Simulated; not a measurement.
# Li2MnO2 with random displacements of 0.08 Å: unfolded bands, part 2 of 2

How much of the parent's band structure survives atomic motion in Li2MnO2 with random displacements of 0.08 Å?

DFT, LDA+U, plane-wave PAW, default files, scalar-relativistic.

So far: Set-up; Unfolding onto the small cell.

In doubt: warnings of the run leave room for a lower electronic state (step 2), so energies may not be the lowest and differences between runs may mislead.

### 2. Unfolding onto the small cell (continued)

The DOS has structure finer than the step of the table below, so its rows give means over 1 eV, whole bins alone (the curve runs from -19.1 to 5.91 eV). Peaks (eV: height): total -16.3: 18.3, -4.3: 18.5, -2.5: 20.7, 5.1: 27.0; O 2p -4.3: 9.62, -2.2: 15.4, -0.4: 9.33; Mn 3d -4.5: 8.50, -0.4: 4.77, 5.1: 20.6; Li 2s -17.3: 0.464, -16.4: 1.20, -4.3: 0.497, 5.1: 1.06; Mn 4s -5.4: 0.661, -4.3: 0.872, 4.3: 0.740, 5.1: 1.08.

* holds the states left over by the projection beside any projected weight of its own, shared among the starred shells. DOS against E, zero at the valence-band maximum; means over each step; 7 of 8 lines; values in states/eV/cell:

| E (eV) | total | O 2p | Mn 3d | Li 2s | Mn 4s | Li 2p* | O 2s |
| --- | --- | --- | --- | --- | --- | --- | --- |
| -18 | 0.0129 | 0 | 2.5e-4 | 0.00125 | 7.3e-4 | 0 | 0.0106 |
| -17 | 6.54 | 0.00477 | 0.128 | 0.568 | 0.283 | 0 | 5.53 |
| -16 | 9.45 | 0.00451 | 0.150 | 0.585 | 0.160 | 0 | 8.50 |
| -15 | 0.00156 | 0 | 0 | 8.9e-5 | 1.6e-5 | 0 | 0.00143 |
| -14 | 0 | 0 | 0 | 0 | 0 | 0 | 0 |
| -13 | 0 | 0 | 0 | 0 | 0 | 0 | 0 |
| -12 | 0 | 0 | 0 | 0 | 0 | 0 | 0 |
| -11 | 0 | 0 | 0 | 0 | 0 | 0 | 0 |
| -10 | 0 | 0 | 0 | 0 | 0 | 0 | 0 |
| -9 | 0 | 0 | 0 | 0 | 0 | 0 | 0 |
| -8 | 0 | 0 | 0 | 0 | 0 | 0 | 0 |
| -7 | 0 | 0 | 0 | 0 | 0 | 0 | 0 |
| -6 | 0.768 | 0.353 | 0.295 | 0.0274 | 0.0817 | 0.00268 | 0.00630 |
| -5 | 9.42 | 3.98 | 4.62 | 0.280 | 0.375 | 0.0556 | 0.0687 |
| -4 | 14.3 | 7.49 | 5.46 | 0.422 | 0.606 | 0.142 | 0.129 |
| -3 | 14.6 | 9.35 | 4.25 | 0.369 | 0.212 | 0.198 | 0.0802 |
| -2 | 18.0 | 13.9 | 3.28 | 0.255 | 0.121 | 0.242 | 0.0555 |
| -1 | 5.84 | 4.21 | 1.35 | 0.0972 | 0.00651 | 0.0646 | 0.0703 |
| 0 | 5.06 | 3.25 | 1.62 | 0.0486 | 0.00332 | 0.0561 | 0.0578 |
| 1 | 0 | 0 | 0 | 0 | 0 | 0 | 0 |
| 2 | 0.0103 | 6.5e-4 | 0 | 0.00423 | 0.00175 | 1.0e-4 | 0.00348 |
| 3 | 1.23 | 0.0866 | 0.825 | 0.0979 | 0.0579 | 0.0579 | 0.0731 |
| 4 | 6.76 | 0.530 | 4.76 | 0.406 | 0.445 | 0.224 | 0.285 |
| 5 | 15.6 | 1.14 | 11.6 | 0.721 | 0.738 | 0.684 | 0.411 |

Simulated valence spectra by photon energy, shown to 13 eV, since a deeper line would dwarf them at some energies; the 100 % can be that line's tail at the edge; this run's widths, added to any smearing of the DOS itself: Gaussian 0.3 eV, Lorentzian 0.2 eV plus 0.03 an eV of depth. Intensity against binding energy, zero at the valence-band maximum; values in % of the maximum within 13 eV:

| binding energy (eV) | 21.2 eV | 40.8 eV | 1486.7 eV | 8047.8 eV |
| --- | --- | --- | --- | --- |
| -1.0 | 1.77 | 1.89 | 2.03 | 1.73 |
| -0.5 | 3.47 | 3.71 | 3.81 | 2.77 |
| 0.0 | 20.3 | 21.9 | 21.8 | 12.2 |
| 0.5 | 50.3 | 55.0 | 57.6 | 34.6 |
| 1.0 | 25.1 | 25.8 | 23.5 | 15.6 |
| 1.5 | 69.5 | 67.8 | 49.2 | 27.7 |
| 2.0 | 96.9 | 96.2 | 74.3 | 45.8 |
| 2.5 | 96.7 | 97.6 | 80.7 | 55.6 |
| 3.0 | 71.8 | 77.6 | 78.4 | 58.1 |
| 3.5 | 55.7 | 64.4 | 76.0 | 60.1 |
| 4.0 | 61.5 | 70.2 | 85.3 | 92.9 |
| 4.5 | 61.2 | 74.8 | 98.0 | 86.4 |
| 5.0 | 35.6 | 44.5 | 61.2 | 56.4 |
| 5.5 | 20.0 | 24.3 | 34.2 | 45.8 |
| 6.0 | 5.63 | 6.74 | 9.60 | 12.9 |
| 6.5 | 2.41 | 2.86 | 4.25 | 5.53 |
| 7.0 | 1.49 | 1.77 | 2.87 | 3.97 |
| 7.5 | 1.05 | 1.25 | 2.27 | 3.44 |
| 8.0 | 0.793 | 0.948 | 1.99 | 3.29 |
| 8.5 | 0.624 | 0.756 | 1.86 | 3.34 |
| 9.0 | 0.506 | 0.625 | 1.84 | 3.53 |
| 9.5 | 0.420 | 0.533 | 1.90 | 3.85 |
| 10.0 | 0.355 | 0.467 | 2.03 | 4.31 |
| 10.5 | 0.305 | 0.421 | 2.24 | 4.93 |
| 11.0 | 0.265 | 0.390 | 2.54 | 5.77 |
| 11.5 | - | 0.373 | 2.98 | 6.91 |
| 12.0 | - | 0.369 | 3.59 | 8.49 |
| 12.5 | - | 0.382 | 4.48 | 10.8 |

Maxima picked by a test of local sharpness, so broad peaks and shoulders can be missing; peaks within 0.45 eV of a curve's cut are left out. Valence peaks, by row:

| photon energy (eV) | binding energy (eV) | height (% of the maximum within 13 eV) | main shell | its share (%) |
| --- | --- | --- | --- | --- |
| 21.2 | 4.265 | 66.35 | O 2p | 75.7 |
| 21.2 | 2.265 | 100 | O 2p | 89.98 |
| 21.2 | 0.4151 | 52.78 | O 2p | 82.86 |
| 40.8 | 16.37 | 13.52 | O 2s | 89.76 |
| 40.8 | 4.315 | 78.22 | O 2p | 55.8 |
| 40.8 | 2.315 | 100 | O 2p | 78.99 |
| 40.8 | 0.4151 | 57.63 | O 2p | 66.85 |
| 1487 | 16.37 | 321.5 | O 2s | 98.46 |
| 1487 | 4.415 | 100 | Mn 3d | 70.54 |
| 1487 | 2.865 | 79.5 | Mn 3d | 59.36 |
| 1487 | 2.465 | 80.83 | Mn 3d | 52.68 |
| 1487 | 0.4151 | 59.76 | Mn 3d | 62.55 |
| 8048 | 16.37 | 796.1 | O 2s | 97.33 |
| 8048 | 4.215 | 100 | Mn 4s | 57.92 |
| 8048 | 2.915 | 59.04 | Mn 4s | 38.9 |
| 8048 | 0.4651 | 35.2 | O 2s | 41.09 |

The intensity has structure finer than the step of the table below, so its rows give means over 1 eV, whole bins alone (the curve runs from -19.1 to 1.41 eV). Peaks (eV: height): Mn L-alpha -4.5: 99.7, -0.5: 46.1; O K -2.2: 99.9, -0.4: 43.7; O K, E along x -2.1: 103, -0.4: 42.7; O K, E along y -2.1: 98.8, -0.4: 43.1; O K, E along z -2.5: 105, -0.5: 46.0.

Shapes are the site's partial DOS without matrix elements, which overweights lines from ligand s bands. The intensity by emission energy less the core level's binding energy, zero at the valence-band maximum; means over each step; values in % of the unpolarised maximum:

| emission energy less the core level's binding energy (eV) | Mn L-alpha | O K | O K, E along x | O K, E along y | O K, E along z |
| --- | --- | --- | --- | --- | --- |
| -18 | 0.525 | 0.0596 | 0.0565 | 0.0562 | 0.0659 |
| -17 | 1.83 | 0.0878 | 0.0795 | 0.0769 | 0.107 |
| -16 | 2.02 | 0.0973 | 0.0950 | 0.0929 | 0.104 |
| -15 | 0.616 | 0.0898 | 0.0884 | 0.0883 | 0.0927 |
| -14 | 0.356 | 0.103 | 0.101 | 0.102 | 0.106 |
| -13 | 0.349 | 0.125 | 0.123 | 0.123 | 0.128 |
| -12 | 0.403 | 0.155 | 0.153 | 0.153 | 0.159 |
| -11 | 0.505 | 0.200 | 0.196 | 0.197 | 0.205 |
| -10 | 0.679 | 0.268 | 0.263 | 0.264 | 0.276 |
| -9 | 0.985 | 0.381 | 0.373 | 0.375 | 0.395 |
| -8 | 1.61 | 0.598 | 0.582 | 0.588 | 0.625 |
| -7 | 3.33 | 1.16 | 1.11 | 1.13 | 1.24 |
| -6 | 15.7 | 6.23 | 5.65 | 5.97 | 7.06 |
| -5 | 69.9 | 29.7 | 28.3 | 29.0 | 31.8 |
| -4 | 88.6 | 51.4 | 51.9 | 50.8 | 51.4 |
| -3 | 73.4 | 68.9 | 64.7 | 66.1 | 75.9 |
| -2 | 54.3 | 92.6 | 96.3 | 93.9 | 87.4 |
| -1 | 32.3 | 39.5 | 41.4 | 42.3 | 34.8 |
| 0 | 25.9 | 22.7 | 23.0 | 23.1 | 21.9 |

Sums over each group's atoms; left-over states aren't shared out by site. Site centres, by row:

| group | element | shell | occupied states | centre of occupied part (eV) | centre up to the window's top (eV) |
| --- | --- | --- | --- | --- | --- |
| Mn | Mn | 4s | 1.848 | -7.097 | -1.612 |
| Mn | Mn | 3d | 21.16 | -3.412 | 0.3106 |
| O | O | 2s | 14.51 | -15.99 | -14.81 |
| O | O | 2p | 42.56 | -2.65 | -2.314 |
| Li | Li | 2s | 2.652 | -9.059 | -3.909 |

Window up to 5.9 eV. Shell moments, by row:

| element | shell | occupied states an atom | centre of occupied part (eV) | rms width of occupied part (eV) | centre up to the window's top (eV) | rms width up to the window's top (eV) |
| --- | --- | --- | --- | --- | --- | --- |
| Li | 2s | 0.3315 | -9.059 | 6.63 | -3.909 | 8.528 |
| Mn | 4s | 0.462 | -7.097 | 5.448 | -1.612 | 7.195 |
| Mn | 4p* | 0.1125 | -3.268 | 2.959 | 1.556 | 4.501 |
| Mn | 3d | 5.29 | -3.412 | 2.108 | 0.3106 | 4.362 |
| O | 2s | 1.813 | -15.99 | 2.453 | -14.81 | 5.348 |
| O | 2p | 5.32 | -2.65 | 1.352 | -2.314 | 2.04 |
| Li | 2p* | 0.09517 | -2.647 | 1.263 | 2.094 | 3.8 |

Broadened DOS, unweighted empty DOS against E, zero at the valence-band maximum; read off at these points:

| E (eV) | broadened DOS, unweighted empty DOS (states/eV/cell) |
| --- | --- |
| -0.94 | 0 |
| -0.74 | 0 |
| -0.54 | 0 |
| -0.24 | 0 |
| -0.04 | 0 |
| 0.16 | 0 |
| 0.36 | 0 |
| 0.56 | 0 |
| 0.76 | 0 |
| 1.06 | 0 |
| 1.26 | 0 |
| 1.46 | 0 |
| 1.66 | 4.9e-5 |
| 1.86 | 7.8e-4 |
| 2.06 | 0.00561 |
| 2.36 | 0.0275 |
| 2.56 | 0.0555 |
| 2.76 | 0.205 |
| 2.96 | 0.731 |
| 3.16 | 1.81 |
| 3.36 | 3.30 |
| 3.66 | 5.13 |
| 3.86 | 5.99 |
| 4.06 | 7.09 |
| 4.26 | 7.92 |
| 4.46 | 8.71 |
| 4.66 | 11.0 |
| 4.96 | 17.5 |
| 5.06 | 18.8 |
| 5.16 | 18.8 |
| 5.36 | 14.6 |

The spectra weight each projected shell by its atomic cross section (Dirac–Hartree–Slater) and angular factor, for unpolarised light with the analyser at 60° from the beam. Broadening, on top of any smearing of the DOS itself: a Gaussian of 0.3 eV and a Lorentzian of 0.2 eV plus 0.03 times the binding energy (full widths), Fermi edge at 300 K. Curves are cut 10 eV under the photon energy, above any shell that the free atom's threshold puts out of reach, or at the lower edge of the window: 11.2 eV at 21.2 eV, 19.1 eV at 40.8 eV, 19.1 eV at 1486.7 eV and 19.1 eV at 8047.8 eV. A star in tables and legends marks shells that hold the states left over by the projection (1.4 % of the filled ones), a stand-in for orbitals that the files don't project on. Dipole terms alone, which is rough above 3 keV; no background, satellites or final-state effects.

Share of each shell in the spectrum's area (%), by photon energy:

| shell | 21.2 eV | 40.8 eV | 1486.7 eV | 8047.8 eV |
| --- | --- | --- | --- | --- |
| Mn 4s | 0.1 | 0.1 | 2.5 | 10.1 |
| Mn 3d | 16.4 | 30.6 | 25.3 | 4.4 |
| O 2s | 0.0 | 5.6 | 60.9 | 82.5 |
| O 2p | 83.0 | 63.3 | 11.0 | 2.8 |

### 3. The host crystal

System of this step: Li2MnO2. It takes space group P-3m1 (No. 164, trigonal). Conventional cell: a = 3.195 Å, b = 3.195 Å, c = 5.303 Å, α = 90.00°, β = 90.00°, γ = 120.00°. Nearest to Mn lie 6 O at 2.27 Å. Nearest to O lie 4 Li at 1.91 to 1.99 Å and 3 Mn at 2.27 Å. Nearest to Li lie 4 O at 1.91 to 1.99 Å. Farther neighbours and most contacts between anions are not listed.

The perfect host is the reference for the supercell.

The input, input.yaml:

```yaml
crystal:
  lattice:
    - [3.195, 0.0, 0.0]
    - [-1.5975, 2.7669511651, 0.0]
    - [0.0, 0.0, 5.303]
  atoms:
    - { symbol: Mn, position: [0.0, 0.0, 0.0], spin: 4.0 }
    - { symbol: O, position: [0.6666666667, 0.3333333333, 0.751] }
    - { symbol: O, position: [0.3333333333, 0.6666666667, 0.249] }
    - { symbol: Li, position: [0.3333333333, 0.6666666667, 0.609] }
    - { symbol: Li, position: [0.6666666667, 0.3333333333, 0.391] }
magnetization:
  spin_polarized: true
kpoints:
  mp_grid: { grid: [12, 12, 6] }
  band_path:
    path:
      - [0.0, 0.0, 0.0]
      - [0.5, 0.0, 0.0]
      - [0.333333, 0.333333, 0.0]
      - [0.0, 0.0, 0.0]
      - [0.0, 0.0, 0.5]
      - [0.5, 0.0, 0.5]
      - [0.333333, 0.333333, 0.5]
    npoints: 11
scf:
  occupations: { method: fermi_dirac, width: 0.02 }
  n_extra_bands: 12
hamiltonian:
  xc: lda
  pseudopotentials: { kind: paw }
  hubbard: [{ species: Mn, l: d, u_eff: 3.9 }]
output:
  forces: true
  stress: true
  dos:
    projected: true
    de: 0.05
    e_range: [-30, 12]
    nscf_kmesh: { grid: [18, 18, 8] }
  fatbands: true
```

Run with:

```
> dft run input.yaml --threads 2 --pin off --max-ram 6144MiB --backend cpu --events-out ev --progress --plain --runs-dir out
```

Numbers of over 12 decimals in the logs are rounded to 6 here.

Output:

```text
[...]
Crystal: 5 atoms, lattice volume = 46.881 Å³
Basis set: ecut = 420 eV, 917 PW (Γ)
Bands: 29, of which v1, the nominal top of the filled ones, is band 17 counted from 1 (16 counted from 0)
Symmetry: 12 space group operations
[...]
k-points: 100 of 864
[...]
Starting moments: Σ|m| = 4 μB on 1 of 5 sites
[...]
SCF iter   1: F=—  HF=-5359.624620 eV  |F-HF|=—  |Δ(HF+E_count)|=         —  Δρ=1.26e-1 (↑1.26e-1 ↓1.00e-1)  dr2=1.91e1  dr2_m=5.75e-1  M=4.871 μB ∫|m|=4.871 μB  β_m=1.00  ethr=3.10e-3  ⟨swp⟩=4.9  Hψ=23909  notcnv=0  defer=13
[...]
SCF iter  12: F=-5356.962535 eV  HF=-5356.962535 eV  |F-HF|=2.46e-11  |Δ(HF+E_count)|=  3.03e-10  Δρ=5.90e-7 (↑5.90e-7 ↓5.28e-7)  dr2=3.56e-10  dr2_m=4.25e-11  M=5.000 μB ∫|m|=5.000 μB  ethr=7.73e-11  ⟨swp⟩=2.0  Hψ=14583  notcnv=0
SCF 1 converged in 12 iterations: F = -5356.962535 eV  dr2 = 3.56e-10
[...]
NSCF: frozen V_eff on 67 k-points
[...]
SCF converged after 12 iterations
an eigenvalue changed by more than its tolerance at an iteration that met the thresholds in force, so the SCF went on 1 time: the last check found none over its tolerance
Magnetization: 5.0000 μB (19.0000 up, 14.0000 down)
Absolute magnetization: 5.0000 μB (∫|ρ↑−ρ↓|, with the PAW one-centre terms)
[...]
Per-site moments (μB) at R_I (Å): [(4.275951, 0.935771), (0.087841, 0.787495), (0.087841, 0.7874955), (0.00450347, 0.7874955), (0.00450347, 0.787495)]
Free energy (F): -5356.962535 eV
[...]
Internal energy: -5356.962535 eV  (E = F + TS)
E sigma→0 (E₀):  -5356.962535 eV
Fermi energy:    8.568705 eV
[...]
--- Forces (eV/Å), atoms counted from 1 ---
  atom   1  Mn    -0.00000000    -0.00000000     0.00000000
  atom   2  O      0.00000000     0.00000000    -0.02463617
  atom   3  O     -0.00000000    -0.00000000     0.02463617
  atom   4  Li    -0.00000000     0.00000000     0.86372832
  atom   5  Li     0.00000000    -0.00000000    -0.86372832
  max |Σ_I F_I| component: 5.27e-31 eV/Å
--- Stress (GPa, compression-positive) ---
       -6.537730       0.000000       0.000000
       -0.000000      -6.537730      -0.000000
        0.000000      -0.000000      -8.752516
  P = ⅓ Tr σ = -7.2760 GPa (-72.760 kbar)
--- Band table (eV; the first three rows and the last of 200) ---
  k-point 0 ↑: bands = [... 13 lower, 4.6829, 5.6171, 5.8492, 5.8492, 7.0593, 7.0593, 9.7945, 13.5446, ... 8 higher]
  k-point 1 ↑: bands = [... 13 lower, 4.6412, 5.4185, 5.7789, 5.7789, 7.1305, 7.1305, 10.0644, 13.2553, ... 8 higher]
  k-point 2 ↑: bands = [... 13 lower, 4.4431, 5.1338, 5.6568, 5.6568, 7.2566, 7.2566, 10.6677, 12.6471, ... 8 higher]
  k-point 99 ↓: bands = [... 13 lower, 4.9171, 11.7962, 11.7962, 12.1087, 12.8555, 12.8555, 13.8339, 15.9159, ... 8 higher]
Occupation matrices written to <dir>
```

The job ended after 24 s (2 threads of Arm Neoverse V2, shared host; peak memory 0.64 GiB; 47 s of CPU time).

This step gave:

```
free energy                  : -5356.9625 eV
Fermi energy                 : 8.569 eV
magnetization                : 5.000 μB
absolute magnetization       : 5.000 μB
site moments                 : 4.276, 0.08784, 0.08784, 0.004503, 0.004503 μB
symmetry operations          : 12
pressure                     : -7.276 GPa
gap on the k-mesh            : 2.481 eV
gap on the path              : 2.481 eV
least direct gap on the path : 2.735 eV
valence top on path          : 0 eV
```

Electronic bands along the path, in eV, zero at the valence-band maximum; # counts the bands kept:

| point | up #8 | up #9 | up #10 | up #11 | down #3 | down #4 | down #5 | down #6 |
| --- | --- | --- | --- | --- | --- | --- | --- | --- |
| Γ | -1.46 | -1.46 | -0.25 | -0.25 | -2.10 | -1.49 | -1.26 | -1.26 |
| 0.45 of the way | -1.79 | -1.70 | -0.42 | -0.22 | -2.58 | -2.27 | -1.77 | -1.65 |
| M | -2.72 | -2.09 | -0.42 | -0.05 | -2.71 | -2.68 | -2.48 | -2.10 |
| 0.45 of the way | -2.39 | -1.88 | -0.47 | -0.31 | -2.90 | -2.69 | -2.61 | -2.35 |
| K | -1.89 | -1.89 | -0.56 | -0.56 | -3.32 | -2.78 | -2.65 | -2.65 |
| 0.55 of the way | -1.99 | -1.45 | -0.45 | -0.32 | -2.95 | -2.30 | -2.00 | -1.71 |
| Γ | -1.46 | -1.46 | -0.25 | -0.25 | -2.10 | -1.49 | -1.26 | -1.26 |
| 0.55 of the way | -1.61 | -1.61 | -0.10 | -0.10 | -2.00 | -2.00 | -1.39 | -1.39 |
| A | -1.71 | -1.71 | 0.00 | 0.00 | -1.90 | -1.90 | -1.51 | -1.51 |
| 0.55 of the way | -1.64 | -1.64 | -0.83 | -0.38 | -2.53 | -2.28 | -2.27 | -1.83 |
| L | -2.24 | -2.05 | -0.47 | -0.38 | -2.72 | -2.57 | -2.24 | -1.99 |
| 0.55 of the way | -2.30 | -1.94 | -0.40 | -0.32 | -3.06 | -2.82 | -2.42 | -2.28 |
| H | -2.06 | -2.06 | -0.29 | -0.29 | -3.47 | -3.47 | -2.40 | -2.40 |

Of the projections kept (Mn s, Mn d, O s, O p, Li s, not projected), the largest for each band there; the rest of the weight can lie on other orbitals:

| point | up #8 | up #9 | up #10 | up #11 | down #3 | down #4 | down #5 | down #6 |
| --- | --- | --- | --- | --- | --- | --- | --- | --- |
| Γ | O p 0.99 | O p 0.99 | O p 0.69 | O p 0.69 | O p 0.87 | O p 0.99 | O p 0.99 | O p 0.99 |
| M | O p 0.96 | Mn d 0.68 | O p 0.54 | O p 0.67 | O p 0.84 | O p 0.93 | O p 0.96 | O p 0.88 |
| K | O p 0.50 | O p 0.50 | O p 0.52 | O p 0.52 | O p 0.86 | O p 0.96 | O p 0.87 | O p 0.87 |
| Γ | O p 0.99 | O p 0.99 | O p 0.69 | O p 0.69 | O p 0.87 | O p 0.99 | O p 0.99 | O p 0.99 |
| A | O p 0.98 | O p 0.98 | O p 0.72 | O p 0.72 | O p 0.87 | O p 0.87 | O p 0.98 | O p 0.98 |
| L | O p 0.97 | Mn d 0.64 | O p 0.60 | O p 0.54 | O p 0.86 | O p 0.87 | O p 0.97 | O p 0.97 |

Simulated valence spectra by photon energy, shown to 13 eV, since a deeper line would dwarf them at some energies; the 100 % can be that line's tail at the edge; this run's widths, added to any smearing of the DOS itself: Gaussian 0.45 eV, Lorentzian 0.1 eV plus 0.03 an eV of depth. Table of intensity by binding energy, zero at the valence-band maximum; values in % of the maximum within 13 eV:

| binding energy (eV) | 21.2 eV | 60 eV | 600 eV | 1486.7 eV | 8047.8 eV |
| --- | --- | --- | --- | --- | --- |
| -1 | 0.858 | 0.981 | 1.12 | 1.19 | 1.06 |
| 0 | 17.5 | 20.5 | 22.9 | 22.2 | 11.8 |
| 1 | 11.9 | 13.6 | 15.3 | 15.5 | 10.9 |
| 2 | 83.0 | 83.5 | 77.3 | 74.0 | 41.1 |
| 3 | 62.0 | 69.1 | 73.7 | 72.0 | 49.2 |
| 4 | 53.7 | 63.0 | 72.8 | 76.1 | 88.9 |
| 5 | 33.3 | 46.3 | 60.9 | 61.0 | 56.4 |
| 6 | 3.74 | 4.92 | 6.42 | 6.96 | 9.50 |
| 7 | 0.874 | 1.14 | 1.58 | 1.89 | 2.67 |
| 8 | 0.458 | 0.607 | 0.973 | 1.34 | 2.28 |
| 9 | 0.290 | 0.406 | 0.799 | 1.27 | 2.48 |
| 10 | 0.202 | 0.314 | 0.794 | 1.42 | 3.05 |
| 11 | 0.150 | 0.276 | 0.918 | 1.79 | 4.08 |
| 12 | - | 0.282 | 1.22 | 2.52 | 5.95 |

Recipe: projected DOS times atomic cross section and asymmetry factor (linear light, 54.7° from the polarisation), occupied states only, Fermi edge at 300 K, a Lorentzian width of 0.1 eV growing by 0.03 eV per eV of binding energy, and a resolution of 0.45 eV. Curves are cut 10 eV under the photon energy, above any shell that the free atom's threshold puts out of reach, or at the lower edge of the window: 11.2 eV at 21.2 eV, 18.7 eV at 60 eV, 18.7 eV at 600 eV, 18.7 eV at 1486.7 eV and 18.7 eV at 8047.8 eV. Matrix elements of the solid and inelastic losses aren't modelled, nor non-dipole terms, which matter above 3 keV.

How the area divides among the shells (%):

| shell | 21.2 eV | 60 eV | 600 eV | 1486.7 eV | 8047.8 eV |
| --- | --- | --- | --- | --- | --- |
| Mn 4s | 0.1 | 0.1 | 0.9 | 2.4 | 9.9 |
| Mn 3d | 17.2 | 39.2 | 41.9 | 26.3 | 4.8 |
| O 2s | 0.0 | 8.1 | 38.8 | 59.4 | 82.0 |
| O 2p | 82.2 | 52.4 | 18.2 | 11.7 | 3.1 |

This run is spin-polarised, with a net moment of 5.00 μB a cell.

### 4. What came out

| Quantity | Value |
| --- | --- |
| least gap of the main run, on its meshes and path | 2.46 eV |
| valence top among the solved points | 0.00 eV, weight 0.82 at (0.00, 0.00, 0.50) of the small cell's zone |
| conduction bottom among the solved points | 2.46 eV, weight 0.97 at (0.00, 0.00, 0.00) of the small cell's zone |
| weight of the stored levels near the edges (6 eV each way at most) held by levels of under half a state | 41 %, in 23.2 levels a point |
| strongest listed peak within 13 eV of the zero, at 1486.7 eV | 4.4 eV binding, mostly Mn 3d |
| strongest listed peak within 13 eV of the zero, at 21.2 eV | 2.3 eV binding, mostly O 2p |
| Mn 3d centre of the filled part | -3.41 eV (5.3 states an atom) |

**Reading.** In Li2MnO2 with random displacements of 0.08 Å, 26 % of the unfolded weight of the stored levels near the edges (6 eV each way at most) lies in levels of weight 0.8 or more, which follow one band of the small cell, and 41 % in levels under 0.5 (counting the strongest levels, 40 or so a point); close or degenerate levels can share a band's weight without a visible splitting, and the cell has a gap of 2.46 eV. At 21.2 eV the valence spectrum has its highest listed peaks within 10.8 eV at 0.4 eV (O 2p), 2.3 eV (O 2p) and 4.3 eV (O 2p). At 1486.7 eV the valence spectrum has its highest listed peaks within 13 eV at 0.4 eV (Mn 3d), 2.5 eV (Mn 3d), 2.9 eV (Mn 3d) and 4.4 eV (Mn 3d), and the deeper O 2s line at 16.4 eV is higher still. The shell named is the one with most of the intensity, cross sections included, not always the one with most states there. In the main run, from 1486.7 eV towards hard X-rays the O 2s share grows by 22 points, as its cross section falls more slowly with photon energy than those of the shells it gains on. The state is magnetic, reached from one typed start. The spectra rest on a 4×4×4 mesh, so closely spaced maxima can be ripples of the mesh. The metal moments are parallel here, while many such compounds order antiferromagnetically, which changes gaps and band edges. Semilocal Kohn–Sham gaps are too small. Point labels of the unfolded spectra are those of the small cell's ideal zone; band tables of other cells use their own zones, and a strained cell shifts the points a little. One cell of 20 atoms and one direction of each star were sampled; over many such cells the split levels would merge into broadened bands.

[Logs are printed without paths, hosts, clocks, repeated set-up lines and the standing remarks that a program may print on its own settings, such as how far it seeks lower states.]

[Hosts, paths, dates, database ids (printed as entryN), source tags and the programs' standing remarks are cut or masked in the printed files.]

[Maps of the electrostatic potential energy from the program leave out the sawtooth potential of an applied field or a dipole correction, so their vacuum need not be flat; work functions include it.]
